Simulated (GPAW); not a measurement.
An input for GPAW 26.7.0 (CuBiSeO (P4/nmm)):

```python
import json
import numpy as np
from gpaw.mpi import world
from gpaw import GPAW

calc = GPAW('gs.gpw').fixed_density(kpts={'size': (6, 6, 4), 'gamma': True},
    nbands=178,
    convergence={'bands': 153},
    txt='nscf.txt')
calc.write('full.gpw', mode='all')
res = {}
kpts = calc.get_ibz_k_points()
res['kpts'] = kpts
res['eigenvalues'] = [calc.get_eigenvalues(kpt=k) for k in range(len(kpts))]
res['n_electrons'] = calc.get_number_of_electrons()

if world.rank == 0:
    with open('result.json', 'w') as f:
        json.dump(res, f, default=lambda x: x.tolist())
```

```sh
mpirun -n 4 gpaw python run.py
```

The stored states that it reads are on a 6×6×4 mesh. The structure is tetragonal, space group P4/nmm (No. 129). Conventional cell: a = 3.950 Å, b = 3.950 Å, c = 9.068 Å, α = 90.00°, β = 90.00°, γ = 90.00°. Cu has 4 Se at 2.52 Å and 4 Cu at 2.79 Å nearest. Bi has 4 O at 2.35 Å and 4 Se at 3.27 Å nearest. Se has 4 Cu at 2.52 Å and 4 Bi at 3.27 Å nearest. Nearest to O lie 4 Bi at 2.35 Å. Farther neighbours and most contacts between anions are not listed.

**Question.** Estimate wall time and host memory on 4 MPI ranks of Arm Neoverse V1, shared host.

It took 4.2 min; on shared hardware allow 2.1 min to 8.4 min. Peak host memory was 1.5 GiB.

[Paths, hosts, dates, memory and timing lines, banners, echoed tables and standing remarks are left out of the program output.]

[Logs are printed without paths, hosts, clocks, repeated set-up lines and the standing remarks that a program may print on its own settings, such as how far it seeks lower states.]

[Runs of the session that timed out or met a known fault of the program may be left out.]

[Hosts, paths, dates, database ids (printed as entryN), source tags and the programs' standing remarks are cut or masked in the printed files.]
